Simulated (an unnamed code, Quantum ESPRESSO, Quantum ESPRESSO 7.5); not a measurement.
# Work function of Sr(111), 5 layers

Wanted: work functions and the surface dipole of Sr(111), 5 layers at several levels, with their cost.

Program: Quantum ESPRESSO 7.5. Level of theory: plane-wave DFT, PBE, GBRV ultrasoft pseudopotentials (geometry and cross-check by the unnamed code with PAW datasets; geometry under PBE). Results are calculated unless marked as measured.

The experiments to compare with:

“Anisotropic work function of elemental crystals” (2019, arxiv:1902.07811) quotes from earlier work for Sr (polycrystalline sample, no single face): work function, loosely compared (polycrystalline sample, no single face) 2.59 eV.

## (1) The starting structure

The cell holds 5 atoms: 5 Sr. Cell: a = 4.299 Å, b = 4.299 Å, c = 30.041 Å, α = 90.0°, β = 90.0°, γ = 60.0°. It derives from Sr. Vacuum lies along c.

As a file:

```cif
data_structure
_symmetry_space_group_name_H-M 'P 1'
_symmetry_Int_Tables_number 1
_cell_length_a 4.2992
_cell_length_b 4.2992
_cell_length_c 30.0412
_cell_angle_alpha 90.000
_cell_angle_beta 90.000
_cell_angle_gamma 60.000
_cell_volume 480.87
loop_
_atom_site_label
_atom_site_type_symbol
_atom_site_fract_x
_atom_site_fract_y
_atom_site_fract_z
_atom_site_occupancy
Sr1 Sr 0.66667 0.66667 0.26630 1
Sr2 Sr 0.00000 0.00000 0.38315 1
Sr3 Sr 0.33333 0.33333 0.50000 1
Sr4 Sr 0.66667 0.66667 0.61685 1
Sr5 Sr 0.00000 0.00000 0.73370 1
```

## (2) Geometry from the unnamed code

A relaxation in the unnamed code fixes the structure of this slab for the runs on it.

input.yaml reads:

```yaml
crystal:
  lattice:
    - [4.2992092296, 0.0, 0.0]
    - [2.1496046148, 3.723224409, 0.0]
    - [0.0, 0.0, 30.0411585467]
  atoms:
    - { symbol: Sr, position: [0.6666666667, 0.6666666667, 0.2663013142] }
    - { symbol: Sr, position: [0.0, 0.0, 0.3831506571] }
    - { symbol: Sr, position: [0.3333333333, 0.3333333333, 0.5] }
    - { symbol: Sr, position: [0.6666666667, 0.6666666667, 0.6168493429] }
    - { symbol: Sr, position: [0.0, 0.0, 0.7336986858] }
kpoints:
  mp_grid: { grid: [6, 6, 1] }
hamiltonian:
  xc: pbe
scf:
  occupations: { method: fermi_dirac, width: 0.1 }
  convergence: { dr2_threshold: 1.0e-08 }
efield:
  axis: 3
  dipole_correction: true
  ramp_position: 0.97
  ramp_width: 0.04
relax:
  f_tol: 0.01
  constraints: [{ sites: [2] }]
output:
  write_potential: true
  write_density: true
  volumetric_format: npy
```

Started as:

```console
> dft run input.yaml --threads 4 --pin off --max-ram 8192MiB --backend cpu --events-out ev --progress --plain --runs-dir out
```

Numbers of over 12 decimals in the logs are rounded to 6 here.

What it wrote:

```text
Engine: dft, aarch64-unknown-linux-gnu
Pseudopotentials: kind: paw
Pseudopotential: Sr, paw, valence charge 10, recommended cutoff 420 eV (normal), Sr.paw
Functional definition: PBE
  parameter kappa = 0.804
  parameter beta = 0.066725
  exchange = pbe_x(kappa = kappa, mu = beta*pi^2/3)
  correlation = pbe_c(beta = beta)
Crystal: 5 atoms, lattice volume = 480.866 Å³
Basis set: ecut = 420 eV, 9323 PW (Γ), exchange–correlation on 60×60×432 points (8 copies of the dense FFT grid, shifted against one another)
Bands: 30, of which v1, the nominal top of the filled ones, is band 25 counted from 1 (24 counted from 0)
Symmetry: 6 space group operations
k-points: 7 of 36 (time reversal used)
Non-local potential: Sr, projectors of the file, l = 0: 3, l = 1: 2, l = 2: 2
PAW form: soft (Blöchl's): semilocal exchange-correlation on the pseudo side does not see the compensation charge
PAW one-centre angular grid: Sr, 110 points (default); XC on 64 Gauss nodes
Initial density: superposition of atomic densities (neutral atoms: chi_scale 0, normalization atom), corrected by the library's trained network
Initial wavefunctions: pseudopotential atomic-orbital guess
Functional: x = pbe(κ = 0.804, μ = 0.219515), c = pbe(β = 0.066725)
SCF iter   1: F=—  HF=-17720.567482 eV  |F-HF|=—  |Δ(HF+E_count)|=         —  Δρ=2.70e-3  dr2=2.35e0  ethr=1.77e-3  p=0.002 e·Å  D=6.63e-4 V/Å  ΔV_dip=-0.02 eV  dr2_dipole=4.86e-3  V_vac-E_F(+/−)=2.58/2.60 eV  ⟨swp⟩=15.1  Hψ=2945  notcnv=0
efield: sawtooth ramp at fractional position 0.9700 (set: `efield.ramp_position`, or a place that a band, a saddle search or an elastic batch's reference lends), width 0.0400; the density the first Hamiltonian is built on has a dipole p = 0.002 e·Å; the dipole correction subtracts the counter field D = 6.63e-4 V/Å, which shifts the + side's vacuum level by -0.02 eV against the − side's; the planar-averaged density in the ramp window peaks in size at 3.7e-5 e/Å³
automatic band count: the SCF goes on with 35 bands, as 30 were too few: the levels above may hold too much charge
preconditioner: auto → LDOS  [metal: Δε(μ)=0.054 eV  Ē_g=2.212 eV  σ=0.100 eV  W_gap=0.13  n_scr=58 (ndim 8)  ℏωp=5.4 eV  f_vac=0.361  D(μ)=7.99/eV (n_scr^D=34)  β→1.0]
SCF iter   2: F=—  HF=-17720.506109 eV  |F-HF|=—  |Δ(HF+E_count)|=   6.14e-2  Δρ=8.34e-4  dr2=1.41e-2  ethr=1.77e-3  p=0.001 e·Å  D=2.32e-4 V/Å  ΔV_dip=-0.01 eV  dr2_dipole=6.86e-5  V_vac-E_F(+/−)=2.71/2.71 eV  ⟨swp⟩=1.9  Hψ=312  notcnv=0
SCF iter   3: F=—  HF=-17720.507296 eV  |F-HF|=—  |Δ(HF+E_count)|=   1.19e-3  Δρ=3.88e-4  dr2=4.75e-3  ethr=2.82e-5  p=0.000 e·Å  D=7.91e-5 V/Å  ΔV_dip=-0.00 eV  dr2_dipole=2.13e-6  V_vac-E_F(+/−)=2.71/2.71 eV  ⟨swp⟩=2.4  Hψ=426  notcnv=0
SCF iter   4: F=—  HF=-17720.507236 eV  |F-HF|=—  |Δ(HF+E_count)|=   6.03e-5  Δρ=9.97e-5  dr2=3.62e-4  ethr=9.50e-6  p=0.000 e·Å  D=4.75e-5 V/Å  ΔV_dip=-0.00 eV  dr2_dipole=1.19e-6  V_vac-E_F(+/−)=2.71/2.71 eV  ⟨swp⟩=1.1  Hψ=266  notcnv=0
SCF iter   5: F=—  HF=-17720.507247 eV  |F-HF|=—  |Δ(HF+E_count)|=   1.08e-5  Δρ=3.22e-5  dr2=1.04e-5  ethr=7.25e-7  p=0.000 e·Å  D=2.60e-5 V/Å  ΔV_dip=-0.00 eV  dr2_dipole=7.67e-8  V_vac-E_F(+/−)=2.71/2.71 eV  ⟨swp⟩=2.1  Hψ=320  notcnv=0
SCF iter   6: F=—  HF=-17720.507249 eV  |F-HF|=—  |Δ(HF+E_count)|=   1.78e-6  Δρ=1.37e-5  dr2=2.35e-6  ethr=2.08e-8  p=0.000 e·Å  D=1.48e-5 V/Å  ΔV_dip=-0.00 eV  dr2_dipole=3.28e-10  V_vac-E_F(+/−)=2.71/2.71 eV  ⟨swp⟩=2.6  Hψ=423  notcnv=0
SCF iter   7: F=—  HF=-17720.506948 eV  |F-HF|=—  |Δ(HF+E_count)|=   3.01e-4  Δρ=2.72e-6  dr2=8.13e-8  ethr=4.70e-9  p=0.000 e·Å  D=1.17e-5 V/Å  ΔV_dip=-0.00 eV  dr2_dipole=1.24e-10  V_vac-E_F(+/−)=2.71/2.71 eV  ⟨swp⟩=2.0  Hψ=371  notcnv=0
SCF iter   8: F=-17720.506948 eV  HF=-17720.506948 eV  |F-HF|=1.74e-9  |Δ(HF+E_count)|=   1.71e-8  Δρ=8.57e-7  dr2=7.90e-9  ethr=2.00e-11  p=0.000 e·Å  D=1.03e-5 V/Å  ΔV_dip=-0.00 eV  dr2_dipole=1.03e-10  V_vac-E_F(+/−)=2.71/2.71 eV  ⟨swp⟩=11.0  Hψ=1834  notcnv=0
SCF 1 converged in 8 iterations: F = -17720.506948 eV  dr2 = 7.90e-9
  greatest PAW one-centre occupation: 0.988 electrons in one spin orbital (limit 2), on the Sr atom at site 4 (counted from 0), in its partial waves of l = 0
relax step   1: F+E_penalty+E_count = -17720.50694756 eV  Δ(F+E_penalty+E_count) = +0.000e0 eV  max|allowed force component| = 6.817e-2 eV/Å  Δτ_max = 0.0000 Å  (8 SCF iters, accepted)
Bands: 35, of which v1, the nominal top of the filled ones, is band 25 counted from 1 (24 counted from 0)
Initial density: handed on by an earlier stage of this run
Initial wavefunctions: those handed on with the density
iter 1 solved again at ethr=8.68e-5 eV; its pass at ethr=3.10e-3 eV (dr2=4.34e-2 eV) is discarded
SCF iter   1: F=—  HF=-17720.512995 eV  |F-HF|=—  |Δ(HF+E_count)|=         —  Δρ=5.12e-4  dr2=2.35e-2  ethr=8.68e-5  p=0.000 e·Å  D=1.02e-5 V/Å  ΔV_dip=-0.00 eV  dr2_dipole=1.30e-11  V_vac-E_F(+/−)=2.72/2.72 eV  ⟨swp⟩=2.0  Hψ=816  notcnv=0
efield: sawtooth ramp at fractional position 0.9700 (set: `efield.ramp_position`, or a place that a band, a saddle search or an elastic batch's reference lends), width 0.0400; the density the first Hamiltonian is built on has a dipole p = 0.000 e·Å; the dipole correction subtracts the counter field D = 1.02e-5 V/Å, which shifts the + side's vacuum level by -0.00 eV against the − side's; the planar-averaged density in the ramp window peaks in size at 6.8e-6 e/Å³
preconditioner: auto → LDOS  [metal: Δε(μ)=0.028 eV  Ē_g=2.177 eV  σ=0.100 eV  W_gap=0.07  n_scr=58 (ndim 8)  ℏωp=5.4 eV  f_vac=0.367  D(μ)=7.58/eV (n_scr^D=22)  β→1.0]
SCF iter   2: F=—  HF=-17720.511889 eV  |F-HF|=—  |Δ(HF+E_count)|=   1.11e-3  Δρ=1.63e-4  dr2=7.43e-4  ethr=4.70e-5  p=0.000 e·Å  D=1.14e-5 V/Å  ΔV_dip=-0.00 eV  dr2_dipole=3.65e-8  V_vac-E_F(+/−)=2.69/2.69 eV  ⟨swp⟩=1.4  Hψ=253  notcnv=0
SCF iter   3: F=—  HF=-17720.511954 eV  |F-HF|=—  |Δ(HF+E_count)|=   6.50e-5  Δρ=6.23e-5  dr2=6.11e-5  ethr=1.49e-6  p=0.000 e·Å  D=8.73e-6 V/Å  ΔV_dip=-0.00 eV  dr2_dipole=5.40e-8  V_vac-E_F(+/−)=2.70/2.70 eV  ⟨swp⟩=2.0  Hψ=395  notcnv=0
SCF iter   4: F=—  HF=-17720.511951 eV  |F-HF|=—  |Δ(HF+E_count)|=   3.49e-6  Δρ=2.42e-5  dr2=9.27e-6  ethr=1.22e-7  p=0.000 e·Å  D=9.30e-6 V/Å  ΔV_dip=-0.00 eV  dr2_dipole=7.86e-11  V_vac-E_F(+/−)=2.70/2.70 eV  ⟨swp⟩=2.0  Hψ=419  notcnv=0
SCF iter   5: F=—  HF=-17720.511651 eV  |F-HF|=—  |Δ(HF+E_count)|=   3.00e-4  Δρ=5.31e-6  dr2=3.73e-7  ethr=1.85e-8  p=0.000 e·Å  D=8.63e-6 V/Å  ΔV_dip=-0.00 eV  dr2_dipole=1.26e-9  V_vac-E_F(+/−)=2.70/2.70 eV  ⟨swp⟩=2.0  Hψ=400  notcnv=0
[...]
preconditioner: auto → LDOS  [metal: Δε(μ)=0.024 eV  Ē_g=2.184 eV  σ=0.100 eV  W_gap=0.06  n_scr=58 (ndim 8)  ℏωp=5.4 eV  f_vac=0.374  D(μ)=7.42/eV (n_scr^D=14)  β→1.0]
SCF iter   2: F=—  HF=-17720.515137 eV  |F-HF|=—  |Δ(HF+E_count)|=   1.15e-3  Δρ=2.01e-4  dr2=1.25e-3  ethr=6.57e-5  p=0.000 e·Å  D=6.59e-6 V/Å  ΔV_dip=-0.00 eV  dr2_dipole=8.68e-8  V_vac-E_F(+/−)=2.66/2.66 eV  ⟨swp⟩=2.0  Hψ=310  notcnv=0
SCF iter   3: F=—  HF=-17720.515283 eV  |F-HF|=—  |Δ(HF+E_count)|=   1.47e-4  Δρ=8.95e-5  dr2=1.29e-4  ethr=2.50e-6  p=0.000 e·Å  D=4.64e-6 V/Å  ΔV_dip=-0.00 eV  dr2_dipole=1.42e-8  V_vac-E_F(+/−)=2.68/2.68 eV  ⟨swp⟩=2.6  Hψ=393  notcnv=0
SCF iter   4: F=—  HF=-17720.515287 eV  |F-HF|=—  |Δ(HF+E_count)|=   3.52e-6  Δρ=3.24e-5  dr2=1.71e-5  ethr=2.59e-7  p=0.000 e·Å  D=6.01e-6 V/Å  ΔV_dip=-0.00 eV  dr2_dipole=1.21e-9  V_vac-E_F(+/−)=2.68/2.68 eV  ⟨swp⟩=2.0  Hψ=395  notcnv=0
SCF iter   5: F=—  HF=-17720.515255 eV  |F-HF|=—  |Δ(HF+E_count)|=   3.16e-5  Δρ=6.76e-6  dr2=9.36e-7  ethr=3.41e-8  p=0.000 e·Å  D=7.69e-6 V/Å  ΔV_dip=-0.00 eV  dr2_dipole=4.77e-10  V_vac-E_F(+/−)=2.68/2.68 eV  ⟨swp⟩=2.0  Hψ=419  notcnv=0
SCF iter   6: F=—  HF=-17720.514958 eV  |F-HF|=—  |Δ(HF+E_count)|=   2.97e-4  Δρ=1.50e-6  dr2=4.21e-8  ethr=1.87e-9  p=0.000 e·Å  D=7.80e-6 V/Å  ΔV_dip=-0.00 eV  dr2_dipole=7.17e-11  V_vac-E_F(+/−)=2.69/2.69 eV  ⟨swp⟩=2.0  Hψ=299  notcnv=0
SCF iter   7: F=-17720.514958 eV  HF=-17720.514958 eV  |F-HF|=2.70e-9  |Δ(HF+E_count)|=   2.39e-8  Δρ=3.89e-7  dr2=2.15e-9  ethr=2.00e-11  p=0.000 e·Å  D=7.65e-6 V/Å  ΔV_dip=-0.00 eV  dr2_dipole=1.56e-11  V_vac-E_F(+/−)=2.69/2.69 eV  ⟨swp⟩=10.9  Hψ=1809  notcnv=0
SCF 3 converged in 7 iterations: F = -17720.514958 eV  dr2 = 2.15e-9
relax step   3: F+E_penalty+E_count = -17720.51495799 eV  Δ(F+E_penalty+E_count) = -3.307e-3 eV  max|allowed force component| = 1.278e-2 eV/Å  Δτ_max = 0.0628 Å  (7 SCF iters, accepted)
SCF iter   1: F=—  HF=-17720.515741 eV  |F-HF|=—  |Δ(HF+E_count)|=         —  Δρ=3.84e-4  dr2=2.63e-2  ethr=2.34e-4  p=0.000 e·Å  D=7.66e-6 V/Å  ΔV_dip=-0.00 eV  dr2_dipole=4.17e-8  V_vac-E_F(+/−)=2.69/2.69 eV  ⟨swp⟩=5.0  Hψ=609  notcnv=0
efield: sawtooth ramp at fractional position 0.9700 (set: `efield.ramp_position`, or a place that a band, a saddle search or an elastic batch's reference lends), width 0.0400; the density the first Hamiltonian is built on has a dipole p = 0.000 e·Å; the dipole correction subtracts the counter field D = 7.66e-6 V/Å, which shifts the + side's vacuum level by -0.00 eV against the − side's; the planar-averaged density in the ramp window peaks in size at 5.4e-6 e/Å³
preconditioner: auto → LDOS  [metal: Δε(μ)=0.028 eV  Ē_g=2.185 eV  σ=0.100 eV  W_gap=0.07  n_scr=58 (ndim 8)  ℏωp=5.4 eV  f_vac=0.375  D(μ)=7.34/eV (n_scr^D=14)  β→1.0]
SCF iter   2: F=—  HF=-17720.515571 eV  |F-HF|=—  |Δ(HF+E_count)|=   1.70e-4  Δρ=1.47e-4  dr2=3.28e-3  ethr=5.26e-5  p=0.000 e·Å  D=4.73e-6 V/Å  ΔV_dip=-0.00 eV  dr2_dipole=4.58e-8  V_vac-E_F(+/−)=2.66/2.66 eV  ⟨swp⟩=1.3  Hψ=304  notcnv=0
SCF iter   3: F=—  HF=-17720.515593 eV  |F-HF|=—  |Δ(HF+E_count)|=   2.14e-5  Δρ=4.40e-5  dr2=4.27e-5  ethr=6.56e-6  p=0.000 e·Å  D=7.36e-6 V/Å  ΔV_dip=-0.00 eV  dr2_dipole=1.72e-8  V_vac-E_F(+/−)=2.67/2.67 eV  ⟨swp⟩=1.3  Hψ=247  notcnv=0
SCF iter   4: F=—  HF=-17720.515602 eV  |F-HF|=—  |Δ(HF+E_count)|=   9.03e-6  Δρ=2.08e-5  dr2=5.91e-6  ethr=8.54e-8  p=0.000 e·Å  D=7.25e-6 V/Å  ΔV_dip=-0.00 eV  dr2_dipole=7.16e-11  V_vac-E_F(+/−)=2.68/2.68 eV  ⟨swp⟩=3.0  Hψ=332  notcnv=0
SCF iter   5: F=—  HF=-17720.515288 eV  |F-HF|=—  |Δ(HF+E_count)|=   3.14e-4  Δρ=6.42e-6  dr2=1.88e-6  ethr=1.18e-8  p=0.000 e·Å  D=7.20e-6 V/Å  ΔV_dip=-0.00 eV  dr2_dipole=4.53e-10  V_vac-E_F(+/−)=2.68/2.68 eV  ⟨swp⟩=2.0  Hψ=381  notcnv=0
SCF iter   6: F=—  HF=-17720.515288 eV  |F-HF|=—  |Δ(HF+E_count)|=   1.63e-8  Δρ=1.71e-6  dr2=5.06e-8  ethr=3.75e-9  p=0.000 e·Å  D=7.50e-6 V/Å  ΔV_dip=-0.00 eV  dr2_dipole=1.18e-10  V_vac-E_F(+/−)=2.68/2.68 eV  ⟨swp⟩=1.3  Hψ=249  notcnv=0
SCF iter   7: F=-17720.515288 eV  HF=-17720.515288 eV  |F-HF|=3.60e-9  |Δ(HF+E_count)|=   5.12e-9  Δρ=5.71e-7  dr2=9.61e-9  ethr=2.00e-11  p=0.000 e·Å  D=7.40e-6 V/Å  ΔV_dip=-0.00 eV  dr2_dipole=8.42e-14  V_vac-E_F(+/−)=2.68/2.68 eV  ⟨swp⟩=11.0  Hψ=1794  notcnv=0
SCF 4 converged in 7 iterations: F = -17720.515288 eV  dr2 = 9.61e-9
relax step   4: F+E_penalty+E_count = -17720.51528804 eV  Δ(F+E_penalty+E_count) = -3.301e-4 eV  max|allowed force component| = 1.983e-3 eV/Å  Δτ_max = 0.0348 Å  (7 SCF iters, accepted)
NSCF: frozen V_eff on 7 k-points
the band table was solved once a step of the walk had ended and its energy, with any forces and stress, was formed, with the checks that follow a solve (1365 applications of the Hamiltonian). They found nothing against the state; the energy, forces and stress were not computed again (output.eigenvalues in the input reference)
WARN: The output density's exchange-correlation potential varies sharply where the density is thin. Do not read a vacuum level from v_tot or v_xc, or from such a field of the output density. On a cell that repeats whose density bears no net charge and no dipole along the vacuum's axis use v_es (v_loc + v_h of the components); under efield.dipole_correction with no amplitude use v_es + v_field, which holds any externa [...]
SCF converged after 7 iterations
Free energy (F): -17720.515288 eV
Harris-Foulkes:  -17720.515288 eV  (|F-HF|=3.60e-9)
Internal energy: -17720.270575 eV  (E = F + TS)
E sigma→0 (E₀):  -17720.392932 eV
Entropy (-TS):   -0.244713 eV (-48.943 meV/atom)
Fermi energy:    1.842645 eV
Dipole field:    D = 0.000008 V/Å  (p = 0.000020 e·Å, saw-weighted, corrected)
Work function:   Φ+ = 2.6785 eV   Φ− = 2.6789 eV
Levels:          The Fermi level and band energies are counted from a zero that moves with the ramp; work functions are not
--- Per-component energies (eV) ---
  E_band       = -847.268789
  E_kinetic    = 1205.863467
  E_local      = -17284.839988  (includes V_loc(G=0)·N_el)
  E_nonlocal   = 1014.490996
  E_hartree    = 7607.794229
  E_xc         = -855.074506
  E_vxc        = -794.813439  (∫ρ·V_xc dr)
  E_paw        = -13473.597612  (= ΣΔE_a)
  E_vpaw       = -203.569839  (= ΣTr[D̂ρ^β])
  E_aug_tail   = -0.000006  (compensation charges beyond the density's cutoff)
  E_efield     = 0.000000  (sawtooth field / dipole correction)
  E_vefield    = -0.000115  (∫n·V_field dr)
  E_ewald      = 4065.092845
  E_smearing   = -0.244713  (= −TS)
  E_closure    = -0.000000  (closes the sum)
  Σ components = -17720.515288   (vs F -17720.515288, Δ=0.00e0)
--- Forces (eV/Å), atoms counted from 1 ---
  atom   1  Sr    -0.00000000     0.00000000    -0.00041871
  atom   2  Sr     0.00000000    -0.00000000    -0.00198278
  atom   3  Sr     0.00000000     0.00000000    -0.00000276
  atom   4  Sr     0.00000000     0.00000000     0.00198247
  atom   5  Sr    -0.00000000    -0.00000000     0.00042110
  max |Σ_I F_I| component: 6.85e-7 eV/Å
--- Band table (eV; the first three rows and the last of 7) ---
  k-point 0: bands = [... 21 lower, -1.3743, -0.8491, -0.1812, 0.4566, 1.9645, 2.1685, 2.5302, 3.0133, ... 6 higher]
  k-point 1: bands = [... 21 lower, -1.0026, -0.4883, 0.1726, 0.8213, 1.9837, 2.2791, 2.6073, 2.9793, ... 6 higher]
  k-point 2: bands = [... 21 lower, -0.0314, 0.4161, 0.9957, 1.5920, 2.0072, 2.3154, 2.4522, 2.5400, ... 6 higher]
  k-point 6: bands = [... 21 lower, 1.6721, 1.6811, 1.8047, 1.8516, 1.8516, 2.0060, 2.1821, 2.1821, ... 6 higher]
--- Relaxed structure (4 steps of the walk, 4 accepted, 0 SCFs on fresh bases) ---
  F+E_penalty+E_count = -17720.51528804 eV   max|allowed force component| = 1.983e-3 eV/Å
  atoms:
    - { symbol: Sr, position: [0.666667, 0.666667, 0.271202] }
    - { symbol: Sr, position: [0, 0, 0.384531] }
    - { symbol: Sr, position: [0.333333, 0.333333, 0.500000] }
    - { symbol: Sr, position: [0.666667, 0.666667, 0.615469] }
    - { symbol: Sr, position: [0, 0, 0.728798] }
```

Run time: 9.1 s. Hardware: 4 threads of Arm Neoverse V2, shared host; peak memory 0.7 GiB.

The steps of the relaxation:

```
step  energy less that of the first step (eV)  largest force component (eV/Å)
   1                                   0.0000                          0.0682
   2                                  -0.0047                          0.0463
   3                                  -0.0080                          0.0128
   4                                  -0.0083                          0.0020
```

Forces are held to the 6 operations that the run works with; a distortion that breaks them can't arise in this run.

The atoms that moved most (Å):

```
atom     dx     dy      dz  length
 Sr5  0.000  0.000  -0.147   0.147
 Sr1  0.000  0.000   0.147   0.147
 Sr4  0.000  0.000  -0.041   0.041
 Sr2  0.000  0.000   0.041   0.041
```

The relaxed structure:

```xyz
5
Lattice="4.2992 0.0000 0.0000 2.1496 3.7232 0.0000 0.0000 0.0000 30.0412" Properties=species:S:1:pos:R:3
Sr    4.2992    2.4821    8.1472
Sr    0.0000    0.0000   11.5518
Sr    2.1496    1.2411   15.0206
Sr    4.2992    2.4821   18.4894
Sr    0.0000    0.0000   21.8939
```

The relaxation lowers the energy by 2 meV an atom. Held were the atoms numbered 3; the forces quoted are those on the free ones.

Read from the output:

- free energy: -17720.5153 eV
- energy at zero smearing: -17720.3929 eV
- smearing term TS: 0.2447 eV
- Fermi energy: 1.843 eV
- gap by band count: 5.55e-7 eV
- symmetry operations: 6
- work function of the upper face: 2.679 eV
- work function of the lower face: 2.679 eV
- dipole along the normal: 2.03e-5 e·Å

[end of part 1 of 6]

[Logs are printed without paths, hosts, clocks, repeated set-up lines and the standing remarks that a program may print on its own settings, such as how far it seeks lower states.]

[Hosts, paths, dates, database ids (printed as entryN), source tags and the programs' standing remarks are cut or masked in the printed files.]

[Maps of the electrostatic potential energy from the unnamed code leave out the sawtooth potential of an applied field or a dipole correction, so their vacuum need not be flat; planar profiles and work functions include it.]
